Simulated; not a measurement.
## Charge state 0 of H_I in NaI (Fm-3m)

Aim: the structure, spin and electronic states of H_I in NaI (Fm-3m) with charge 0. The model is a cell of 54 host atoms with 1 I taken out and 1 H put in.

Method: plane-wave PAW DFT, PBEsol; relaxation and single points of a defect supercell.

## Step 1: Set-up

The cell holds 54 atoms: 27 Na, 26 I and 1 H. Its edges and angles: a = 13.582 Å, b = 13.582 Å, c = 13.582 Å, α = 60.0°, β = 60.0°, γ = 60.0°. It derives from NaI (space group Fm-3m). Nearest the centre at fractional (0.500, 0.500, 0.500): H28 at 0.00 Å, Na51 at 3.20 Å, Na47 at 3.20 Å, Na35 at 3.20 Å, Na45 at 3.20 Å, Na29 at 3.20 Å, Na33 at 3.20 Å, I26 at 4.53 Å.

Coordinates:

```xyz
54
Lattice="0.0000 9.6039 9.6039 9.6039 0.0000 9.6039 9.6039 9.6039 0.0000" Properties=species:S:1:pos:R:3 pbc="T T T"
Na    0.0000    0.0000    0.0000
I     3.2013    3.2013    3.2013
Na    3.2013    3.2013    0.0000
I     6.4026    6.4026    3.2013
Na    6.4026    6.4026    0.0000
I     9.6039    9.6039    3.2013
Na    3.2013    0.0000    3.2013
I     6.4026    3.2013    6.4026
Na    6.4026    3.2013    3.2013
I     9.6039    6.4026    6.4026
Na    9.6039    6.4026    3.2013
I    12.8052    9.6039    6.4026
Na    6.4026    0.0000    6.4026
I     9.6039    3.2013    9.6039
Na    9.6039    3.2013    6.4026
I    12.8052    6.4026    9.6039
Na   12.8052    6.4026    6.4026
I    16.0065    9.6039    9.6039
Na    0.0000    3.2013    3.2013
I     3.2013    6.4026    6.4026
Na    3.2013    6.4026    3.2013
I     6.4026    9.6039    6.4026
Na    6.4026    9.6039    3.2013
I     9.6039   12.8052    6.4026
Na    3.2013    3.2013    6.4026
I     6.4026    6.4026    9.6039
Na    6.4026    6.4026    6.4026
H     9.6039    9.6039    9.6039
Na    9.6039    9.6039    6.4026
I    12.8052   12.8052    9.6039
Na    6.4026    3.2013    9.6039
I     9.6039    6.4026   12.8052
Na    9.6039    6.4026    9.6039
I    12.8052    9.6039   12.8052
Na   12.8052    9.6039    9.6039
I    16.0065   12.8052   12.8052
Na    0.0000    6.4026    6.4026
I     3.2013    9.6039    9.6039
Na    3.2013    9.6039    6.4026
I     6.4026   12.8052    9.6039
Na    6.4026   12.8052    6.4026
I     9.6039   16.0065    9.6039
Na    3.2013    6.4026    9.6039
I     6.4026    9.6039   12.8052
Na    6.4026    9.6039    9.6039
I     9.6039   12.8052   12.8052
Na    9.6039   12.8052    9.6039
I    12.8052   16.0065   12.8052
Na    6.4026    6.4026   12.8052
I     9.6039    9.6039   16.0065
Na    9.6039    9.6039   12.8052
I    12.8052   12.8052   16.0065
Na   12.8052   12.8052   12.8052
I    16.0065   16.0065   16.0065
```

The host's dielectric constants go in as inputs: 3.48 for the electrons alone, 7.34 with the ions, from a response run on this crystal (DFPT, PBEsol) at that run's own cell.

The cell's shortest repeat is 13.6 Å.

## Step 2: Relaxation, PBEsol

Each atom starts 0.05 Å or so off its site in a random direction: a symmetric start keeps its symmetry, and would miss off-centre moves and Jahn–Teller distortions. Forces are taken at one point at (¼, ¼, ¼).

The input, q0.relax/input.yaml:

```yaml
crystal:
  lattice:
    - [0.0, 3.20130261, 3.20130261]
    - [3.20130261, 0.0, 3.20130261]
    - [3.20130261, 3.20130261, 0.0]
  atoms:
    - { symbol: Na, position: [0.0, 0.0, 0.0] }
    - { symbol: I, position: [0.5, 0.5, 0.5] }
  supercell: [3, 3, 3]
  defects: [{ substitution: { at: 27, symbol: H } }]
basis:
  ecutwfc: 420
  xc_grid: 2
hamiltonian:
  xc: pbesol
  pseudopotentials: { kind: paw, paw: { folder: soft_1 }, xc_functional: pbe }
kpoints:
  mp_grid: { grid: [1, 1, 1], shift: [0.25, 0.25, 0.25] }
scf:
  occupations: { method: fixed }
  max_iter: 100
output:
  forces: true
  charged_corrections: { epsilon: 3.48, static_epsilon: 7.34 }
relax:
  f_tol: 0.02
  max_steps: 80
  random_displacement: { amplitude: 0.05, seed: 5101 }
checkpoint:
  write: "../q0.relax.run"
  compress: false
  write_wavefunctions: true
  write_every: 100000
```

The run is started by

```sh
$ dft run input.yaml --threads 4 --pin off --max-ram 15073MiB --backend cpu --events-out ev --progress --plain --runs-dir out
```

Numbers of over 12 decimals in the logs are rounded to 6 here.

The log of the run:

```text
[... repeated set-up lines and file paths are left out, and long positions are rounded to six places ...]
Engine: dft, aarch64-unknown-linux-gnu
Pseudopotentials: kind: paw
Pseudopotential: Na, paw, valence charge 9, recommended cutoff 420 eV (normal), soft_1/Na.paw
Pseudopotential: I, paw, valence charge 17, recommended cutoff 420 eV (normal), soft_1/I.paw
Pseudopotential: H, paw, valence charge 1, recommended cutoff 420 eV (normal), soft_1/H.paw
Functional definition: PBEsol
  exchange = pbesol_x
  correlation = pbesol_c
Crystal: 54 atoms, lattice volume = 1771.634 Å³
Basis set: ecut = 420 eV, 34621 PW (Γ), exchange–correlation on 192×192×192 points (8 copies of the dense FFT grid, shifted against one another)
Bands: 412, of which v1, the nominal top of the filled ones, is band 343 counted from 1 (342 counted from 0)
Symmetry: 1 space group operations
k-points: 1
Non-local potential: Na, projectors of the file, l = 0: 3, l = 1: 2, l = 2: 1
Non-local potential: I, projectors of the file, l = 0: 2, l = 1: 2, l = 2: 2, l = 3: 1
Non-local potential: H, projectors of the file, l = 0: 2, l = 1: 1
PAW form: soft (Blöchl's): semilocal exchange-correlation on the pseudo side does not see the compensation charge
PAW frozen core: Na, regenerated for the run's functional, and the local potential with it (the file was generated under x = pbe(κ = 0.804, μ = 0.219515), c = pbe(β = 0.066725))
PAW frozen core: I, regenerated for the run's functional, and the local potential with it (the file was generated under x = pbe(κ = 0.804, μ = 0.219515), c = pbe(β = 0.066725))
PAW one-centre angular grid: Na, 110 points (default); XC on 64 Gauss nodes
PAW one-centre angular grid: I, 590 points (default); XC on 64 Gauss nodes
PAW one-centre angular grid: H, 110 points (default); XC on 64 Gauss nodes
Initial density: superposition of atomic densities (chi_scale 0.1, normalization cell), built separately for each of the 2 bonded fragments (scf.initial_density.interfragment_charge_transfer: auto; true builds it for the cell as a whole; [...]
Initial wavefunctions: pseudopotential atomic-orbital guess
Functional: x = pbesol(κ = 0.804, μ = 0.123457), c = pbesol(β = 0.046)
SCF iter   1: F=—  HF=-233203.333009 eV  |F-HF|=—  |Δ(HF+E_count)|=         —  Δρ=6.12e-2  dr2=6.90e1  ethr=3.10e-3  ⟨swp⟩=5.0  Hψ=1111  notcnv=0  defer=62
preconditioner: auto → Resta (q_TF=auto, 2.329 Å⁻¹)  ε∞=3.0  [insulator: Δε(μ)=2.672 eV  Ē_g=9.066 eV  n_scr=338 (ndim 8)  ℏωp=12.8 eV  f_vac=0.013  ε∞_Penn≈3.0]
SCF iter   2: F=—  HF=-233174.980998 eV  |F-HF|=—  |Δ(HF+E_count)|=    2.84e1  Δρ=2.03e-2  dr2=1.07e1  ethr=3.10e-3  ⟨swp⟩=3.0  Hψ=815  notcnv=0  defer=62
SCF iter   3: F=—  HF=-233170.751066 eV  |F-HF|=—  |Δ(HF+E_count)|=    4.23e0  Δρ=5.83e-3  dr2=8.95e-1  ethr=1.55e-3  ⟨swp⟩=3.0  Hψ=651  notcnv=0  defer=67
SCF iter   4: F=—  HF=-233170.525280 eV  |F-HF|=—  |Δ(HF+E_count)|=   2.26e-1  Δρ=1.24e-3  dr2=5.06e-2  ethr=1.30e-4  ⟨swp⟩=3.0  Hψ=538  notcnv=0  defer=67
SCF iter   5: F=—  HF=-233170.528048 eV  |F-HF|=—  |Δ(HF+E_count)|=   2.77e-3  Δρ=4.70e-4  dr2=3.94e-3  ethr=7.37e-6  ⟨swp⟩=4.0  Hψ=799  notcnv=0  defer=67
SCF iter   6: F=—  HF=-233170.527807 eV  |F-HF|=—  |Δ(HF+E_count)|=   2.41e-4  Δρ=1.16e-4  dr2=3.21e-4  ethr=5.74e-7  ⟨swp⟩=2.0  Hψ=757  notcnv=0  defer=67
SCF iter   7: F=—  HF=-233170.528209 eV  |F-HF|=—  |Δ(HF+E_count)|=   4.02e-4  Δρ=3.28e-5  dr2=2.70e-5  ethr=4.68e-8  ⟨swp⟩=2.0  Hψ=453  notcnv=0  defer=67
SCF iter   8: F=-233170.528229 eV  HF=-233170.528227 eV  |F-HF|=2.34e-6  |Δ(HF+E_count)|=   1.75e-5  Δρ=8.12e-6  dr2=1.18e-6  ethr=1.46e-9  ⟨swp⟩=5.0  Hψ=1259  notcnv=0
SCF 1 converged in 8 iterations: F = -233170.528229 eV  dr2 = 1.18e-6
  greatest PAW one-centre occupation: 0.999 electrons in one spin orbital (limit 2), on the Na atom at site 28 (counted from 0), in its partial waves of l = 0
relax step   1: F+E_penalty+E_count = -233170.52822920 eV  Δ(F+E_penalty+E_count) = +0.000e0 eV  max|allowed force component| = 2.967e-1 eV/Å  Δτ_max = 0.0000 Å  (8 SCF iters, dr2 threshold 1.00e-5 eV, accepted)
[... the SCF cycles and remarks between the steps are left out from here to the last step ...]
relax step   2: F+E_penalty+E_count = -233170.77419941 eV  Δ(F+E_penalty+E_count) = -2.460e-1 eV  max|allowed force component| = 1.524e-1 eV/Å  Δτ_max = 0.1672 Å  (6 SCF iters, dr2 threshold 5.50e-6 eV, accepted)
relax step   3: F+E_penalty+E_count = -233170.86637629 eV  Δ(F+E_penalty+E_count) = -9.218e-2 eV  max|allowed force component| = 4.238e-2 eV/Å  Δτ_max = 0.1639 Å  (6 SCF iters, dr2 threshold 1.45e-6 eV, accepted)
relax step   4: F+E_penalty+E_count = -233170.87186633 eV  Δ(F+E_penalty+E_count) = -5.490e-3 eV  max|allowed force component| = 1.890e-2 eV/Å  Δτ_max = 0.0321 Å  (6 SCF iters, accepted)
relax step   5: F+E_penalty+E_count = -233170.87279322 eV  Δ(F+E_penalty+E_count) = -9.269e-4 eV  max|allowed force component| = 1.827e-2 eV/Å  Δτ_max = 0.0131 Å  (5 SCF iters, accepted)
relax step   6: F+E_penalty+E_count = -233170.87482602 eV  Δ(F+E_penalty+E_count) = -2.033e-3 eV  max|allowed force component| = 3.253e-2 eV/Å  Δτ_max = 0.0441 Å  (6 SCF iters, accepted)
relax step   7: F+E_penalty+E_count = -233170.87793969 eV  Δ(F+E_penalty+E_count) = -3.114e-3 eV  max|allowed force component| = 3.960e-2 eV/Å  Δτ_max = 0.0368 Å  (5 SCF iters, dr2 threshold 9.90e-7 eV, accepted)
relax step   8: F+E_penalty+E_count = -233170.89542255 eV  Δ(F+E_penalty+E_count) = -1.748e-2 eV  max|allowed force component| = 7.193e-2 eV/Å  Δτ_max = 0.1950 Å  (6 SCF iters, dr2 threshold 1.57e-6 eV, accepted)
relax step   9: F+E_penalty+E_count = -233170.90380658 eV  Δ(F+E_penalty+E_count) = -8.384e-3 eV  max|allowed force component| = 1.512e-1 eV/Å  Δτ_max = 0.1950 Å  (6 SCF iters, dr2 threshold 5.17e-6 eV, accepted)
relax step  10: F+E_penalty+E_count = -233170.91929613 eV  Δ(F+E_penalty+E_count) = -1.549e-2 eV  max|allowed force component| = 7.534e-2 eV/Å  Δτ_max = 0.1034 Å  (5 SCF iters, dr2 threshold 2.29e-5 eV, accepted)
relax step  11: F+E_penalty+E_count = -233170.94244005 eV  Δ(F+E_penalty+E_count) = -2.314e-2 eV  max|allowed force component| = 2.124e-2 eV/Å  Δτ_max = 0.1696 Å  (6 SCF iters, dr2 threshold 1.41e-6 eV, accepted)
relax step  12: F+E_penalty+E_count = -233170.94016223 eV  Δ(F+E_penalty+E_count) = +2.278e-3 eV  max|allowed force component| = 7.354e-2 eV/Å  Δτ_max = 0.1248 Å  (7 SCF iters, rejected (line search))
relax step  13: F+E_penalty+E_count = -233170.94353616 eV  Δ(F+E_penalty+E_count) = -1.096e-3 eV  max|allowed force component| = 1.128e-2 eV/Å  Δτ_max = 0.0618 Å  (6 SCF iters, accepted)
SCF iter   1: F=—  HF=-233170.947081 eV  |F-HF|=—  |Δ(HF+E_count)|=         —  Δρ=5.38e-4  dr2=4.01e-3  ethr=7.78e-6  ⟨swp⟩=6.0  Hψ=730  notcnv=0  defer=67
SCF iter   2: F=—  HF=-233170.945831 eV  |F-HF|=—  |Δ(HF+E_count)|=   1.25e-3  Δρ=2.85e-4  dr2=1.08e-3  ethr=5.84e-7  ⟨swp⟩=2.0  Hψ=565  notcnv=0  defer=67
SCF iter   3: F=—  HF=-233170.945365 eV  |F-HF|=—  |Δ(HF+E_count)|=   4.66e-4  Δρ=2.10e-5  dr2=1.09e-5  ethr=1.57e-7  ⟨swp⟩=2.0  Hψ=670  notcnv=0  defer=67
SCF iter   4: F=—  HF=-233170.944095 eV  |F-HF|=—  |Δ(HF+E_count)|=   1.27e-3  Δρ=8.76e-6  dr2=1.41e-6  ethr=1.58e-9  ⟨swp⟩=3.0  Hψ=606  notcnv=0  defer=67
SCF iter   5: F=—  HF=-233170.944095 eV  |F-HF|=—  |Δ(HF+E_count)|=   5.56e-7  Δρ=1.95e-6  dr2=1.40e-7  ethr=2.06e-10  ⟨swp⟩=2.0  Hψ=460  notcnv=0  defer=67
SCF iter   6: F=-233170.944095 eV  HF=-233170.944095 eV  |F-HF|=1.07e-8  |Δ(HF+E_count)|=   3.19e-8  Δρ=5.75e-7  dr2=9.67e-9  ethr=1.46e-11  ⟨swp⟩=4.0  Hψ=1288  notcnv=0
SCF 14 converged in 6 iterations: F = -233170.944095 eV  dr2 = 9.67e-9
relax step  14: F+E_penalty+E_count = -233170.94409531 eV  Δ(F+E_penalty+E_count) = -5.591e-4 eV  max|allowed force component| = 7.066e-3 eV/Å  Δτ_max = 0.0203 Å  (6 SCF iters, accepted)
NSCF: frozen V_eff on 1 k-points
the band table was solved once a step of the walk had ended and its energy, with any forces and stress, was formed, with the checks that follow a solve (1870 applications of the Hamiltonian). They found nothing against the state; [...]
SCF converged after 6 iterations
Free energy (F): -233170.944095 eV
Harris-Foulkes:  -233170.944095 eV  (|F-HF|=1.07e-8)
Internal energy: -233170.944095 eV  (E = F + TS)
E sigma→0 (E₀):  -233170.944095 eV
Fermi energy:    3.347438 eV
--- Per-component energies (eV) ---
  E_band       = -16132.708109
  E_kinetic    = 7226.311351
  E_local      = -97679.101916  (includes V_loc(G=0)·N_el)
  E_nonlocal   = 10615.643908
  E_hartree    = 39565.528681
  E_xc         = -3780.402938
  E_vxc        = -4169.126055  (∫ρ·V_xc dr)
  E_paw        = -129991.018563  (= ΣΔE_a)
  E_vpaw       = -11257.423529  (= ΣTr[D̂ρ^β])
  E_aug_tail   = -0.064317  (compensation charges beyond the density's cutoff)
  E_ewald      = -59140.032568
  E_core_change = 12.192265  (= ΣΔE_core)
  E_smearing   = -0.000000  (= −TS)
  E_closure    = -0.000000  (closes the sum)
  Σ components = -233170.944095   (vs F -233170.944095, Δ=0.00e0)
--- Forces (eV/Å), atoms counted from 1 ---
  atom   1  Na    -0.00108369    -0.00048102     0.00087225
  atom   2  I     -0.00052351     0.00226012    -0.00070096
  [... 9 atoms left out ...]
  atom  12  I     -0.00230042     0.00102858     0.00144890
  [... 15 atoms left out ...]
  atom  28  H      0.00303793     0.00031542    -0.00494161
  atom  29  Na     0.00068524     0.00035177    -0.00152588
  atom  30  I     -0.00216568    -0.00069371     0.00097859
  [... 1 atom left out ...]
  atom  32  I      0.00016621     0.00175617    -0.00093976
  atom  33  Na    -0.00059274    -0.00327878    -0.00083279
  [... 1 atom left out ...]
  atom  35  Na     0.00355682     0.00093918    -0.00143472
  [... 9 atoms left out ...]
  atom  45  Na    -0.00706561    -0.00214092    -0.00090259
  [... 1 atom left out ...]
  atom  47  Na     0.00175765     0.00078918    -0.00089137
  [... 3 atoms left out ...]
  atom  51  Na     0.00058503    -0.00231998     0.00652224
  [... 3 atoms left out ...]
  max |Σ_I F_I| component: 3.04e-5 eV/Å
--- Band table (eV) ---
  k-point 0: bands = ["-47.2890", "-47.2877", "-47.2874", "-47.1480", [... 404 left out ...] "10.8587", "10.9211", "10.9665", "10.9675"]
--- Relaxed structure (14 steps of the walk, 13 accepted, 0 SCFs on fresh bases) ---
  F+E_penalty+E_count = -233170.94409531 eV   max|allowed force component| = 7.066e-3 eV/Å
  atoms:
    - { symbol: Na, position: [-0.014558, 0.004771, 0.004626] }
    - { symbol: I, position: [0.169630, 0.165522, 0.165357] }
    [... 9 atoms left out ...]
    - { symbol: I, position: [0.171186, 0.499643, 0.829481] }
    [... 15 atoms left out ...]
    - { symbol: H, position: [0.561437, 0.479668, 0.479790] }
    - { symbol: Na, position: [0.327873, 0.326284, 0.672944] }
    - { symbol: I, position: [0.500649, 0.500864, 0.828760] }
    [... 1 atom left out ...]
    - { symbol: I, position: [0.500780, 0.828597, 0.169924] }
    - { symbol: Na, position: [0.328015, 0.672824, 0.326416] }
    [... 1 atom left out ...]
    - { symbol: Na, position: [0.328357, 0.672516, 0.672503] }
    [... 9 atoms left out ...]
    - { symbol: Na, position: [0.646045, 0.360317, 0.360590] }
    [... 1 atom left out ...]
    - { symbol: Na, position: [0.646913, 0.359629, 0.634000] }
    [... 3 atoms left out ...]
    - { symbol: Na, position: [0.646393, 0.633389, 0.360416] }
    [... 3 atoms left out ...]
```

Run time: 6.5 min. Hardware: 4 threads of Arm Neoverse V1, shared host; peak memory 3.9 GiB; 25 min of CPU time.

Step by step:

```
step  energy less that of the first step (eV)  largest force component (eV/Å)
   1                                   0.0000                          0.2967
   2                                  -0.2460                          0.1524
   3                                  -0.3381                          0.0424
   4                                  -0.3436                          0.0189
   5                                  -0.3446                          0.0183
   6                                  -0.3466                          0.0325
   7                                  -0.3497                          0.0396
   8                                  -0.3672                          0.0719
   9                                  -0.3756                          0.1512
  10                                  -0.3911                          0.0753
  11                                  -0.4142                          0.0212
  12                                  -0.4119                          0.0735
  13                                  -0.4153                          0.0113
  14                                  -0.4159                          0.0071
```

Relaxation step 12 was tried and not accepted.

The atoms that moved most (Å, from the sites as typed, ahead of the random displacement, the mean shift of all atoms taken out):

```
atom      dx      dy      dz  length
 H28  -0.388   0.395   0.394   0.679
Na45   0.522   0.062   0.060   0.530
Na51  -0.058   0.064  -0.516   0.523
Na47  -0.060  -0.505   0.062   0.512
 Na1   0.092  -0.097  -0.095   0.164
Na29  -0.006   0.006  -0.121   0.122
Na33  -0.006  -0.119   0.007   0.119
Na35   0.114   0.007   0.007   0.114
```

The largest force component ends at 0.0071 eV/Å, within the tolerance of 0.02 eV/Å. The energy fell by 0.42 eV, counted from the randomly displaced start.

Neighbours of H28 at the end:

```
atom  distance (Å)
Na45         2.339
Na51         2.339
Na47         2.349
Na35         3.743
Na33         3.754
Na29         3.756
 I44         4.029
 I40         4.030
 I46         4.032
```

(Part 1 of 2 ends here.)

[Logs are printed without paths, hosts, clocks, repeated set-up lines and the standing remarks that a program may print on its own settings, such as how far it seeks lower states.]

[Hosts, paths, dates, database ids (printed as entryN), source tags and the programs' standing remarks are cut or masked in the printed files.]

[A defect's name tells the site on which it was built; relaxed atoms can leave that site.]

[For some hosts the program warned that the k-mesh of the response run may be too coarse for force constants and the static dielectric constant; such warnings are not shown here.]
